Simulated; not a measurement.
# Al2ZnO4 (Gahnite): band gap by G0W0 on LDA, part 2 of 2

How far does one-shot GW move the LDA gap of Al2ZnO4 (Gahnite)?

LDA, then G0W0 on it, plane waves, PAW. Known limits of the many-body steps: finite bands, screening cutoff and k mesh; no spin-orbit coupling in G0W0; d shells not analysed.

So far. Step 2 (Bands along the symmetry lines): Over mesh and path the gap is 4.015 eV, from k = (0.075, 0.075, 0.150) to k = Γ. The least direct gap found is 4.017 eV, at k = Γ. On the 6×6×6 mesh alone the same run gives 4.017 eV, so that mesh misses an edge of LDA: 4.017 − 4.015 = +0.002 eV.

In doubt: masses and optical values from hybrid runs of this build are listed as unsure (in some of the runs), which bears on the screening that GW takes from such a start.

### Step 3. The quasiparticle correction

G0W0 replaces the xc potential by a self-energy built once from the orbitals of the start. Levels are corrected in the window of bands that the input names, at points of the mesh.

This step: G0W0 on LDA, plane waves, PAW; PAW set soft_1.

input.yaml reads:

```yaml
crystal:
  lattice:
    - [0.0, 4.0427, 4.0427]
    - [4.0427, 0.0, 4.0427]
    - [4.0427, 4.0427, 0.0]
  atoms:
    - { symbol: Al, position: [0.125, 0.125, 0.125] }
    - { symbol: Al, position: [0.625, 0.125, 0.125] }
    - { symbol: Al, position: [0.125, 0.125, 0.625] }
    - { symbol: Al, position: [0.125, 0.625, 0.125] }
    - { symbol: Zn, position: [0.75, 0.75, 0.75] }
    - { symbol: Zn, position: [0.5, 0.5, 0.5] }
    - { symbol: O, position: [0.8894, 0.8894, 0.8894] }
    - { symbol: O, position: [0.9182, 0.3606, 0.3606] }
    - { symbol: O, position: [0.8894, 0.8894, 0.3318] }
    - { symbol: O, position: [0.3606, 0.9182, 0.3606] }
    - { symbol: O, position: [0.3318, 0.8894, 0.8894] }
    - { symbol: O, position: [0.3606, 0.3606, 0.3606] }
    - { symbol: O, position: [0.8894, 0.3318, 0.8894] }
    - { symbol: O, position: [0.3606, 0.3606, 0.9182] }
kpoints:
  mp_grid: { grid: [4, 4, 4] }
hamiltonian:
  xc: lda
  pseudopotentials: { kind: paw, paw: { folder: soft_1 }, xc_functional: pbe }
scf:
  occupations: { method: fixed }
gw:
  n_empty_bands: 724
  ecut_chi: 180.0
  qp_bands: [v4, c4]
  qp_kpoints: band_edges
  screening: { model: contour_deformation }
```

Started as:

```sh
> dft run input.yaml --threads 3 --pin off --max-ram 92160MiB --backend cuda --events-out ev --progress --plain --runs-dir out --devices 1 --max-vram 13GiB
```

Numbers of over 12 decimals in the logs are rounded to 6 here.

Output:

```text
GPUs: using 1 of 1 available (devices: 1).
[...]
GPU FFT provider: cuFFT
GPU libraries: cuBLAS 13.8.2, cuFFT 12.4.0, cuSOLVER 12.3.4
Crystal: 14 atoms, lattice volume = 132.143 Å³
Basis set: ecut = 420 eV, 2637 PW (Γ)
Bands: 56, of which v1, the nominal top of the filled ones, is band 42 counted from 1 (41 counted from 0)
Symmetry: 48 space group operations
[...]
k-points: 8 of 64
[...]
GPU buffer pool allocated for 64000 grid points (all kernels)
[...]
SCF iter   1: F=—  HF=-13009.701647 eV  |F-HF|=—  |Δ(HF+E_count)|=         —  Δρ=1.23e-1  dr2=1.42e1  ethr=3.10e-3  ⟨swp⟩=4.9  Hψ=1559  notcnv=0  defer=91
[...]
SCF iter   9: F=-13004.661173 eV  HF=-13004.661173 eV  |F-HF|=7.25e-9  |Δ(HF+E_count)|=   1.59e-8  Δρ=3.76e-6  dr2=1.59e-8  ethr=1.19e-10  ⟨swp⟩=14.1  Hψ=2133  notcnv=0
SCF 1 converged in 9 iterations: F = -13004.661173 eV  dr2 = 1.59e-8
[...]
NSCF: frozen V_eff on 8 k-points
the band table was solved once the SCF had ended and its energy, with any forces and stress, was formed, with the checks that follow a solve (1792 applications of the Hamiltonian). They found nothing against the state; the energy, forces and stress were not computed again (output.eigenvalues in the input reference)
[...]
G₀W₀ screening: q 1/8
[... further progress lines ...]
[...]
SCF converged after 9 iterations
Free energy (F): -13004.661173 eV
[...]
Internal energy: -13004.661173 eV  (E = F + TS)
E sigma→0 (E₀):  -13004.661173 eV
Fermi energy:    7.098481 eV
[...]
--- Band table (eV; the first three rows and the last of 8) ---
  k-point 0: bands = [... 38 lower, 6.5782, 7.0985, 7.0985, 7.0985, 11.1159, 14.2554, 14.7737, 14.7737, ... 10 higher]
  k-point 1: bands = [... 38 lower, 6.5675, 6.5675, 7.0134, 7.0134, 12.0256, 14.0475, 15.2166, 15.2270, ... 10 higher]
  k-point 2: bands = [... 38 lower, 6.6884, 6.6884, 6.8003, 6.8003, 13.2348, 13.4334, 15.3817, 15.8160, ... 10 higher]
  k-point 7: bands = [... 38 lower, 6.4121, 6.4121, 6.4858, 6.4858, 13.9891, 13.9891, 15.5665, 15.5665, ... 10 higher]
--- G₀W₀: contour deformation, 6 samples at zero and on the imaginary axis and 3 off it, 64 q-points, 724 empty bands' worth ---
  eigenvalues of the whole cell's RPA ε∞ on this k-mesh (on a slab, of 1 + 4πα/V) = 3.3630, 3.3630, 3.3630; static W/v taken at q = 0 is 0.297354
  bands read: the sum over 766 bands ends inside a degenerate multiplet in 1 slot, whose members it reads at an even weight; the widest, k=0: bands 766 to 768 (counted from 1) at 1/3 each
  gw.qp_kpoints: band_edges: 8 of 8 stored k-points solved, in 1 pass; an edge of the gap read off the rows below is read off those points alone
    ik  band        ε_KS         Σx   Σc(E_QP)       V_xc       Z   E_QP_lin       E_QP  E_QP is
     0    39      6.5782   -31.0666     4.7529   -24.9454  0.7891     5.1917     5.2099  root
     0    40      7.0985   -30.8567     4.5925   -24.9836  0.7904     5.8031     5.8178  root
     0    41      7.0985   -30.8567     4.5925   -24.9836  0.7904     5.8031     5.8178  root
     0    42      7.0985   -30.8567     4.5925   -24.9836  0.7904     5.8031     5.8178  root
     0    43     11.1159   -11.1001    -3.8340   -16.2256  0.8383    12.4166    12.4074  root
     0    44     14.2554   -10.0528    -4.8077   -16.5926  0.8382    16.0098    15.9874  root
     0    45     14.7737    -8.3429    -4.2070   -13.8506  0.8466    16.0865    16.0744  root
     0    46     14.7737    -8.3429    -4.2070   -13.8506  0.8466    16.0865    16.0744  root
     1    39      6.5675   -31.2214     4.7995   -25.0442  0.7885     5.1713     5.1897  root
     1    40      6.5675   -31.2214     4.7995   -25.0442  0.7885     5.1713     5.1897  root
     1    41      7.0134   -30.5873     4.5884   -24.7159  0.7899     5.7155     5.7304  root
     1    42      7.0134   -30.5873     4.5884   -24.7159  0.7899     5.7155     5.7304  root
     1    43     12.0256   -11.7458    -3.8193   -16.9170  0.8317    13.3883    13.3775  root
     1    44     14.0475   -10.1733    -4.4083   -16.1141  0.8352    15.5971    15.5799  root
     1    45     15.2166    -8.6285    -4.5925   -14.7819  0.8378    16.7964    16.7775  root
     1    46     15.2270    -8.5302    -4.2825   -14.1367  0.8412    16.5645    16.5510  root
     2    39      6.6884   -31.3215     4.8182   -25.1341  0.7882     5.3012     5.3192  root
     2    40      6.6884   -31.3215     4.8182   -25.1341  0.7882     5.3012     5.3192  root
     2    41      6.8003   -29.8512     4.5323   -24.0342  0.7896     5.5002     5.5156  root
     2    42      6.8003   -29.8512     4.5323   -24.0342  0.7896     5.5002     5.5156  root
     2    43     13.2348   -11.6004    -4.1094   -17.2094  0.8251    14.7503    14.7345  root
     2    44     13.4334   -10.4006    -4.2625   -16.1169  0.8344    14.9019    14.8872  root
     2    45     15.3817    -9.3480    -4.5862   -15.5572  0.8331    17.0263    17.0046  root
     2    46     15.8160    -8.7340    -4.3907   -14.4574  0.8332    17.1640    17.1486  root
     3    39      6.5312   -31.6302     4.8780   -25.3550  0.7879     5.1149     5.1340  root
     3    40      6.5312   -31.6302     4.8780   -25.3550  0.7879     5.1149     5.1340  root
     3    41      6.8446   -30.0916     4.5640   -24.2391  0.7895     5.5406     5.5560  root
     3    42      6.8446   -30.0916     4.5640   -24.2391  0.7895     5.5406     5.5560  root
     3    43     12.3125   -11.9747    -3.8233   -17.1762  0.8292    13.7023    13.6907  root
     3    44     14.2799   -10.6946    -4.4149   -16.6941  0.8309    15.8837    15.8645  root
     3    45     15.2837    -8.7602    -4.2934   -14.3934  0.8382    16.6375    16.6234  root
     3    46     15.2837    -8.7602    -4.2934   -14.3934  0.8382    16.6375    16.6234  root
     4    39      6.2274   -31.4042     4.8932   -25.0782  0.7877     4.7739     4.7947  root
     4    40      6.5269   -30.9949     4.8153   -24.7972  0.7878     5.1258     5.1446  root
     4    41      6.5848   -30.4780     4.6940   -24.4399  0.7885     5.2233     5.2408  root
     4    42      6.7658   -30.2797     4.6281   -24.3467  0.7886     5.4449     5.4609  root
     4    43     13.3896   -11.6974    -4.1174   -17.3227  0.8242    14.9138    14.8974  root
     4    44     14.0495   -11.0692    -4.3267   -16.9522  0.8263    15.6245    15.6058  root
     4    45     15.2827   -10.0242    -4.4203   -15.9333  0.8284    16.7903    16.7715  root
     4    46     15.8844    -9.2310    -4.3889   -14.9969  0.8293    17.2782    17.2613  root
[...]
6    43     13.8989   -11.5003    -4.2463   -17.3054  0.8226    15.4764    15.4577  root
     6    44     13.8989   -11.5003    -4.2463   -17.3054  0.8226    15.4764    15.4577  root
     6    45     15.9305    -9.6362    -4.3910   -15.4420  0.8262    17.3636    17.3453  root
     6    46     15.9305    -9.6362    -4.3910   -15.4420  0.8262    17.3636    17.3453  root
     7    39      6.4121   -29.5446     4.6013   -23.6195  0.7878     5.0711     5.0884  root
     7    40      6.4121   -29.5446     4.6013   -23.6195  0.7878     5.0711     5.0884  root
     7    41      6.4858   -31.2507     4.8719   -24.9781  0.7875     5.0658     5.0852  root
     7    42      6.4858   -31.2507     4.8719   -24.9781  0.7875     5.0658     5.0852  root
     7    43     13.9891   -11.5097    -4.2929   -17.3824  0.8218    15.5884    15.5688  root
     7    44     13.9891   -11.5097    -4.2929   -17.3824  0.8218    15.5884    15.5688  root
     7    45     15.5665   -10.3309    -4.4088   -16.2053  0.8247    17.0514    17.0320  root
     7    46     15.5665   -10.3309    -4.4088   -16.2053  0.8247    17.0514    17.0320  root
```

Wall time 36 s (1 × NVIDIA H100 80GB HBM3 (shared by 6 runs) with 3 threads of AMD EPYC 7R13 (Zen 3), shared host); peak memory 2.4 GiB; 58 s of CPU time.

This step gave:

* bands summed: 766
* RPA ε∞ on this mesh (eigenvalues): 3.363, 3.363, 3.363
* plane waves in the screening matrix: 725
* q-points in the mesh: 64
* G0W0 gap over the corrected points: 6.590 eV
* k of the valence top: 0, 0, 0
* k of the conduction bottom: 0, 0, 0
* starting gap on the mesh: 4.017 eV
* Z at the valence top: 0.7904
* Z at the conduction bottom: 0.8383
* least direct G0W0 gap over the corrected points: 6.590 eV

Over all 8 irreducible mesh points the G0W0 gap is 6.590 eV, direct, at k = Γ. The LDA gap of this run on the mesh is 4.017 eV. The two states that bound the G0W0 gap lie that far apart at the start, so the correction of the gap is 6.590 − 4.017 = +2.573 eV. The start of this run differs from the step before in mesh (6×6×6 and 4×4×4).

Labels follow the order of the start: v1 is the top filled band, c1 the lowest empty one; levels that stay degenerate share a row, the window can cut a multiplet, doubted levels are not marked in this list, bands outside the window were not corrected, and the list may be a part of the corrected levels. The levels before and after the correction (eV, zero at the valence-band top of each column):

```csv
,conduction bottom,valence top
Kohn-Sham,4.02,0.00
G0W0,6.59,0.00
```

```csv
,level,occupation,energy (eV)
Kohn-Sham,Γ v4,2,-0.520
Kohn-Sham,Γ v3-v1,2,0.000
Kohn-Sham,Γ c1,0,4.017
Kohn-Sham,Γ c2,0,7.157
Kohn-Sham,Γ c3-c4,0,7.675
G0W0,Γ v4,2,-0.608
G0W0,Γ v3-v1,2,0.000
G0W0,Γ c1,0,6.590
G0W0,Γ c2,0,10.169
G0W0,Γ c3-c4,0,10.257
```

The parts of the quasiparticle energy for the two states that bound the G0W0 gap, in eV on the run's own scale (QP = start + Σx + Σc − Vxc, with Σc at the quasiparticle energy):

```csv
edge,k,band,start,Σx,Σc,Vxc,Z,QP
valence top,Γ,40,7.098,−30.857,4.593,−24.984,0.790,5.818
conduction bottom,Γ,43,11.116,−11.100,−3.834,−16.226,0.838,12.407
```

### Step 4. Side by side

Each gap is the least one over the points named; times are wall times on shared hosts, not benchmarks. A G0W0 time includes the run's own self-consistent start. Rows marked * are further runs, not shown as steps, whose inputs differ from the G0W0 step on the same start in the columns given; solver thresholds can differ too.

```csv
level,mesh,"files, cutoff","bands summed, screening",points,gap (eV),valence top,conduction bottom,least direct gap (eV),time
LDA,6×6×6,"soft_1 PAW, 420 eV",-,mesh and path,4.015,"(0.075, 0.075, 0.150)",Γ,4.017,3.4 s
G0W0@LDA*,4×4×4,"soft_1 PAW, 420 eV","161, 54 eV",all 8 irreducible mesh points,6.551,Γ,Γ,6.551,15 s
G0W0@LDA*,4×4×4,"soft_1 PAW, 420 eV","378, 108 eV",all 8 irreducible mesh points,6.483,Γ,Γ,6.483,21 s
G0W0@LDA,4×4×4,"soft_1 PAW, 420 eV","766, 180 eV",all 8 irreducible mesh points,6.590,Γ,Γ,6.590,36 s
G0W0@LDA*,2×2×2,"soft_1 PAW, 420 eV","378, 108 eV",all 3 irreducible mesh points,6.453,Γ,Γ,6.453,12 s
G0W0@LDA*,4×4×4,"soft_1 PAW, 420 eV","766, 180 eV, plasmon pole",all 8 irreducible mesh points,6.562,Γ,Γ,6.562,60 s
```

### Step 5. What came out

```json
{"LDA gap over mesh and path": "4.015 eV, from k = (0.075, 0.075, 0.150) to k = Γ", "G0W0@LDA gap over all 8 irreducible mesh points": "6.590 eV, direct, at k = Γ", "GW settings": "4×4×4 mesh, 724 empty bands, screening to 180 eV, PAW set soft_1 files", "known limits": "finite bands, screening cutoff and k mesh; no spin-orbit coupling in G0W0; d shells not analysed"}
```

In words: Over all 8 irreducible mesh points the G0W0 gap is 6.590 eV, direct, at k = Γ. The LDA gap of this run on the mesh is 4.017 eV. The two states that bound the G0W0 gap lie that far apart at the start, so the correction of the gap is 6.590 − 4.017 = +2.573 eV. The valence state moves by 5.818 − 7.098 = −1.280 eV and the conduction state by 12.407 − 11.116 = +1.291 eV, on the run's own scale; with 161 bands the edge states move by −0.973 and +1.560 eV, so the split between the edges depends on the bands and cutoff. Over mesh and path, LDA puts the valence top at k = (0.075, 0.075, 0.150), where no G0W0 correction was computed. The G0W0 gap over the whole zone is therefore not known from this run; at its settings it can only be equal to or under the 6.590 eV found, and no correction is carried over from another point. For the start itself the gap is 4.015 eV over mesh and path and 4.017 eV on the mesh of the G0W0 run, in runs that differ in mesh (6×6×6 and 4×4×4). From 161 bands and 54 eV to 766 bands and 180 eV the gap moves by 6.590 − 6.551 = +0.039 eV (rung by rung 6.551, 6.483, 6.590 eV); bands and screening cutoff rise together, so their parts are not told apart. The gap turns back along the series (6.551, 6.483, 6.590 eV), so no line is drawn and the limit is not known. With the 2×2×2 mesh in place of the 4×4×4 mesh and all else as in the G0W0@LDA row with 378 bands, the gap differs by 6.453 − 6.483 = −0.030 eV, and that of the start by 4.007 − 4.017 = −0.010 eV. With the plasmon pole model in place of the contour deformation model and all else as in the G0W0@LDA row with 766 bands, the gap differs by 6.562 − 6.590 = −0.028 eV. G0W0 on other starts in this series, not shown as steps and not all at these settings: 7.363 eV on HSE06 (4×4×4, soft_1 PAW, 766 bands, 180 eV) and 7.567 eV on PBE0 (4×4×4, soft_1 PAW, 766 bands, 180 eV). The G0W0 runs are scalar-relativistic. One-shot GW is known to converge slowly in bands for compounds with shallow d shells. The cell holds Zn; the filling of the d shell and its place against the gap were not analysed here. G0W0@LDA runs of this series with other atomic data on the same mesh, not shown as steps, give 6.615 eV (hard PAW, 930 eV, 1140 bands, screening to 234 eV); where bands and cutoffs differ too, the part of the files is not isolated.

[Paths, hosts, dates, memory and timing lines, banners, echoed tables and standing remarks are left out of the program output.]

[Logs are printed without paths, hosts, clocks, repeated set-up lines and the standing remarks that a program may print on its own settings, such as how far it seeks lower states.]

[Runs of the session that timed out or met a known fault of the program may be left out.]

[Cells called generated may have been cut or substituted from an entry of the Crystallography Open Database or the Materials Project.]

[Hosts, paths, dates, database ids (printed as entryN), source tags and the programs' standing remarks are cut or masked in the printed files.]

[Where an RPA ε∞ is given, it is that of the G0W0 mesh and is not shown converged in it. Names of k-points follow the symmetry that the program found, which can be lower than the space group named. Band edges on a path are those of the sampled points; other points can move an edge, and change direct to indirect where valleys lie close.]

[Hybrid gaps are those of their k-mesh and are not shown converged in it.]
